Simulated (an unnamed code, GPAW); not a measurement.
# CdHOF (model structure) sheet: optical absorption

Wanted: the polarisability per area and the absorbance of a CdHOF (model structure) sheet. The cell was made here by substitution or stacking, whether or not such a phase is known. The cell is first relaxed with the unnamed code.

Main program and level: GPAW 26.7.0; DFT, RPBE, plane-wave PAW (GPAW data sets), scalar-relativistic, RPA, optical limit.

Report form: the programs' logs are mostly left out.

## (1) Starting point

The cell holds 4 atoms: 1 Cd, 1 F, 1 O and 1 H. Its edges and angles: a = 3.232 Å, b = 3.232 Å, c = 29.876 Å, α = 90.0°, β = 90.0°, γ = 60.0°. All Cl replaced by F in a single layer of CdHClO. Vacuum lies along c. The height across the vacuum is the one that the program set for its solve, not the one typed.

## (2) Relaxation

Spectra hang on bond lengths, so the cell is first brought to its minimum.

This step: DFT, RPBE, plane-wave PAW, default files, scalar-relativistic, relaxation (unnamed code).

Input file input.yaml:

```yaml
crystal:
  lattice:
    - [3.2320758, 0.0, 0.0]
    - [1.6160379, 2.79905975, 0.0]
    - [0.0, 0.0, 19.44460935]
  atoms:
    - { symbol: Cd, position: [0.0, 0.0, 0.49826459] }
    - { symbol: F, position: [0.33333333, 0.33333333, 0.42188363] }
    - { symbol: O, position: [0.66666667, 0.66666667, 0.5359841] }
    - { symbol: H, position: [0.66666667, 0.66666667, 0.57811637] }
  periodic: [true, true, false]
kpoints:
  mp_grid: { grid: [8, 8, 1] }
scf:
  occupations: { method: fermi_dirac, width: 0.05 }
hamiltonian:
  xc: rpbe
output:
  forces: true
  stress: true
  write_density: true
  write_potential: true
  elf: true
  volumetric_format: npy
relax:
  f_tol: 0.02
  max_steps: 50
  cell: {}
```

Command:

```console
$ dft run input.yaml --threads 1 --pin off --max-ram 4096MiB --backend cpu --events-out ev --progress --plain --runs-dir out
```

The job ended after 77 s (1 thread of Arm Neoverse V2, shared host; peak memory 0.47 GiB).

With the open boundary the program solves in a cell lengthened to 29.9 Å along the normal; volumes below are of that cell.

Step by step:

| step | energy less that of the first step (eV) | largest force component (eV/Å) | volume (Å³) |
| --- | --- | --- | --- |
| 1 | 0.0000 | 12.6235 | 270.28 |
| 2 | -2.1674 | 2.7632 | 282.08 |
| 3 | -2.7622 | 0.5831 | 302.39 |
| 4 | -2.8314 | 0.2938 | 318.71 |
| 5 | -2.8335 | 0.0643 | 322.74 |
| 6 | -2.8336 | 0.0166 | 322.67 |
| 7* | -2.9329 | 0.0066 | 322.67 |
| 8 | -2.9493 | 0.0105 | 332.98 |
| 9 | -2.9474 | 0.1361 | 339.50 |
| 10 | -2.9481 | 0.0301 | 339.00 |
| 11 | -2.9483 | 0.0001 | 338.86 |
| 12* | -2.9598 | 0.0032 | 338.86 |
| 13 | -2.9595 | 0.0015 | 339.55 |
| 14* | -2.9599 | 0.0016 | 339.55 |

Relaxation steps marked * repeat the geometry before them on a plane-wave basis chosen anew for their cell, so energy and pressure can jump there.

The run keeps the 6 symmetry operations that it works with, so distortions that break them were not tested.

| cell as run | before | after | change |
| --- | --- | --- | --- |
| a (Å) | 3.232 | 3.623 | +12.1 % |
| b (Å) | 3.232 | 3.623 | +12.1 % |

The atoms that moved most (Å, along periodic axes as changes of fractional coordinates times the final cell, across vacuum about the mean position):

| atom | dx | dy | dz | length |
| --- | --- | --- | --- | --- |
| Cd1 | 0.000 | 0.000 | -0.329 | 0.329 |
| H4 | 0.000 | 0.000 | 0.171 | 0.171 |
| F2 | 0.000 | 0.000 | 0.136 | 0.136 |
| O3 | 0.000 | 0.000 | 0.022 | 0.022 |

Final coordinates:

```xyz
4
Lattice="3.6226 0.0000 0.0000 1.8113 3.1373 0.0000 0.0000 0.0000 29.8758" Properties=species:S:1:pos:R:3
Cd    0.0000    0.0000    9.3600
F     1.8113    1.0458    8.3392
O     3.6226    2.0915   10.4438
H     3.6226    2.0915   11.4122
```

The relaxation ends with a largest force component of 0.0016 eV/Å.

## (3) Ground state

The self-consistent density comes first; it also tells whether there is a gap, which decides the occupations and the need for a Drude term.

This step: DFT, RPBE, plane-wave PAW (GPAW data sets), scalar-relativistic, ground state (GPAW 26.7.0).

The cell differs from the one that the last finished run ended in (c 29.876 → 19.445 Å).

Input file gs.py:

```python
from ase import Atoms
from ase.dft.bandgap import bandgap
from gpaw import GPAW, PW, FermiDirac

atoms = Atoms(['Cd', 'F', 'O', 'H'],
              cell=[[3.62263540, 0.00000000, 0.00000000],
                    [1.81131770, 3.13729429, 0.00000000],
                    [0.00000000, 0.00000000, 19.44460935]],
              scaled_positions=[[1.00000000, 0.00000000, 0.47347552],
                                [0.33333333, 0.33333333, 0.42097976],
                                [0.66666667, 0.66666667, 0.52921563],
                                [0.66666667, 0.66666667, 0.57902024]],
              pbc=[True, True, False])
atoms.calc = GPAW(mode=PW(500), xc='RPBE', kpts={'size': (7, 7, 1), 'gamma': True},
                  occupations=FermiDirac(0.05), maxiter=150, txt='gs.txt')
print('energy (eV)', atoms.get_potential_energy())
print('Fermi level (eV)', atoms.calc.get_fermi_level())
print('valence electrons', atoms.calc.get_number_of_electrons())
print('gap (eV)', bandgap(atoms.calc, output=None)[0])
print('direct gap (eV)', bandgap(atoms.calc, direct=True, output=None)[0])
atoms.calc.write('gs.gpw')
```

Command:

```console
$ OMP_NUM_THREADS=1 python gs.py
```

This step gave:

* energy: -15.54 eV
* Fermi energy: -3.563 eV
* gap on the k-mesh: 2.801 eV
* direct gap on the mesh: 2.801 eV
* electrons: 26

There is a gap, 2.80 eV on this mesh (points off the mesh can give less), so no carriers' term is needed.

## (4) Bands for the response

At the fixed density, many empty bands are solved on the mesh of the response, since the spectrum sums over them.

This step: DFT, RPBE, plane-wave PAW (GPAW data sets), scalar-relativistic, bands at fixed density (GPAW 26.7.0).

Input file nscf.py:

```python
from ase.dft.bandgap import bandgap
from gpaw import GPAW, FermiDirac

calc = GPAW('gs.gpw').fixed_density(kpts={'size': (18, 18, 1), 'gamma': True}, nbands=60, convergence={'bands': 54},
                                    occupations=FermiDirac(0.001), txt='nscf.txt')
print('gap (eV)', bandgap(calc, output=None)[0])
print('direct gap (eV)', bandgap(calc, direct=True, output=None)[0])
print('top band over the Fermi level (eV)', min(calc.get_eigenvalues(kpt=k)[53] for k in range(len(calc.get_ibz_k_points()))) - calc.get_fermi_level())
calc.write('full.gpw', mode='all')
```

Command:

```console
$ OMP_NUM_THREADS=1 python nscf.py
```

## (5) Dielectric function, RPA

Local fields let the induced charge screen the field inside the cell, which as a rule lowers ε, most along directions where the density is uneven.

This step: DFT, RPBE, plane-wave PAW (GPAW data sets), scalar-relativistic, RPA, optical limit (GPAW 26.7.0).

Input file df.py:

```python
from gpaw.response.df import DielectricFunction

df = DielectricFunction('full.gpw', frequencies={'type': 'nonlinear', 'domega0': 0.03, 'omega2': 8},
                        ecut=80,
                        eta=0.05,
                        nbands=54,
                        truncation='2D',
                        txt='df.txt')
for direction in ['x', 'z']:
    df.get_polarizability(xc='RPA', direction=direction, filename=f'df_{direction}.csv')
```

Command:

```console
$ OMP_NUM_THREADS=1 python df.py
```

Read-outs, printed or worked out from the files:

| Quantity | Value |
| --- | --- |
| static polarisability along x | 0.6556 Å |

The absorbance of the free sheet, E ∥ x has structure finer than the step of the table below, so its rows give means over 0.5 eV, whole bins alone (the curve runs from 0 to 21.3 eV). Peaks (eV: height): 8.33: 5.46, 9.02: 4.15, 10.10: 4.03, 10.95: 4.54, 11.33: 4.60, 13.69: 5.72, 15.25: 5.14.

Sum at mesh points, not converged in k; values under the direct gap are tails of Lorentzian lines. The absorbance of the free sheet, E ∥ x by photon energy; means over each step:

| photon energy (eV) | absorbance of the free sheet, E ∥ x (%) |
| --- | --- |
| 0.5 | 3.1e-4 |
| 1.0 | 0.00129 |
| 1.5 | 0.00345 |
| 2.0 | 0.00879 |
| 2.5 | 0.0455 |
| 3.0 | 0.568 |
| 3.5 | 0.612 |
| 4.0 | 0.746 |
| 4.5 | 1.80 |
| 5.0 | 1.71 |
| 5.5 | 1.69 |
| 6.0 | 2.00 |
| 6.5 | 2.43 |
| 7.0 | 2.77 |
| 7.5 | 2.72 |
| 8.0 | 3.09 |
| 8.5 | 4.77 |
| 9.0 | 3.78 |
| 9.5 | 3.20 |
| 10.0 | 3.41 |
| 10.5 | 3.86 |
| 11.0 | 4.14 |
| 11.5 | 3.87 |
| 12.0 | 3.54 |
| 12.5 | 3.24 |
| 13.0 | 3.67 |
| 13.5 | 4.19 |
| 14.0 | 4.46 |
| 14.5 | 3.91 |
| 15.0 | 4.62 |
| 15.5 | 4.29 |
| 16.0 | 3.42 |
| 16.5 | 3.19 |
| 17.0 | 3.16 |
| 17.5 | 2.91 |
| 18.0 | 3.35 |
| 18.5 | 2.86 |
| 19.0 | 3.49 |
| 19.5 | 3.27 |
| 20.0 | 3.03 |
| 20.5 | 2.95 |
| 21.0 | 2.58 |

The Im polarisability per area has structure finer than the step of the table below, so its rows give means over 0.5 eV, whole bins alone (the curve runs from 0 to 21.3 eV). Peaks (eV: height): E ∥ x 4.38: 0.854, 4.93: 0.959, 6.02: 0.756, 6.49: 0.741, 7.21: 0.838, 8.33: 1.09, 9.02: 0.754; E ∥ z 9.15: 0.137, 16.44: 0.272, 17.28: 0.323, 21.08: 0.339.

Sum at mesh points, not converged in k; values under the direct gap are tails of Lorentzian lines. The Im polarisability per area by photon energy; means over each step:

| photon energy (eV) | E ∥ x (Å) | E ∥ z (Å) |
| --- | --- | --- |
| 0.5 | 9.0e-4 | 5.3e-5 |
| 1.0 | 0.00197 | 1.1e-4 |
| 1.5 | 0.00356 | 1.7e-4 |
| 2.0 | 0.00680 | 2.4e-4 |
| 2.5 | 0.0275 | 3.2e-4 |
| 3.0 | 0.297 | 4.5e-4 |
| 3.5 | 0.277 | 6.5e-4 |
| 4.0 | 0.295 | 0.00122 |
| 4.5 | 0.640 | 0.0105 |
| 5.0 | 0.551 | 0.0228 |
| 5.5 | 0.492 | 0.0322 |
| 6.0 | 0.532 | 0.0368 |
| 6.5 | 0.603 | 0.0415 |
| 7.0 | 0.638 | 0.0438 |
| 7.5 | 0.586 | 0.0547 |
| 8.0 | 0.626 | 0.0633 |
| 8.5 | 0.927 | 0.0798 |
| 9.0 | 0.687 | 0.117 |
| 9.5 | 0.548 | 0.111 |
| 10.0 | 0.555 | 0.0894 |
| 10.5 | 0.600 | 0.116 |
| 11.0 | 0.617 | 0.107 |
| 11.5 | 0.550 | 0.113 |
| 12.0 | 0.480 | 0.126 |
| 12.5 | 0.420 | 0.107 |
| 13.0 | 0.461 | 0.109 |
| 13.5 | 0.508 | 0.115 |
| 14.0 | 0.525 | 0.128 |
| 14.5 | 0.441 | 0.173 |
| 15.0 | 0.507 | 0.159 |
| 15.5 | 0.455 | 0.190 |
| 16.0 | 0.348 | 0.231 |
| 16.5 | 0.314 | 0.249 |
| 17.0 | 0.302 | 0.250 |
| 17.5 | 0.269 | 0.291 |
| 18.0 | 0.303 | 0.276 |
| 18.5 | 0.250 | 0.253 |
| 19.0 | 0.299 | 0.206 |
| 19.5 | 0.272 | 0.254 |
| 20.0 | 0.245 | 0.285 |
| 20.5 | 0.233 | 0.318 |
| 21.0 | 0.198 | 0.323 |

## (6) Summary of results

```json
{
 "static polarisability along x": "0.656 Å"
}
```

In words: At this level (RPBE, RPA) the CdHOF sheet has a static in-plane polarisability of 0.66 Å and absorbs 0.0 % of green light at normal incidence. On the mesh the gap is 2.80 eV and the least direct gap 2.80 eV. Excitons and phonon-assisted transitions are missing; RPBE gaps are as a rule too small, which pulls the onset down and the polarisability up. The curves end at 21 eV, about where the summed bands run out. GPAW gives the polarisability directly, with the Coulomb interaction cut off across the sheet. In this version of GPAW the matrix elements of the optical limit are incomplete, which can lower ε − 1 by up to a tenth where first-row anions or d states rule, and shift it by more in d metals. The sum runs over mesh points 0.11 Å⁻¹ apart with no interpolation, so peaks are partly noise of the mesh and static values carry its error. Besides steps told in other documents, this task had 1 run with a known fault of program or setting; those not told in a step above aren't shown.

[Machine, clock and banner lines and Python warnings are left out of the logs.]

[Logs are printed without paths, hosts, clocks, repeated set-up lines and the standing remarks that a program may print on its own settings, such as how far it seeks lower states.]

[Hosts, paths, dates, database ids (printed as entryN), source tags and the programs' standing remarks are cut or masked in the printed files.]
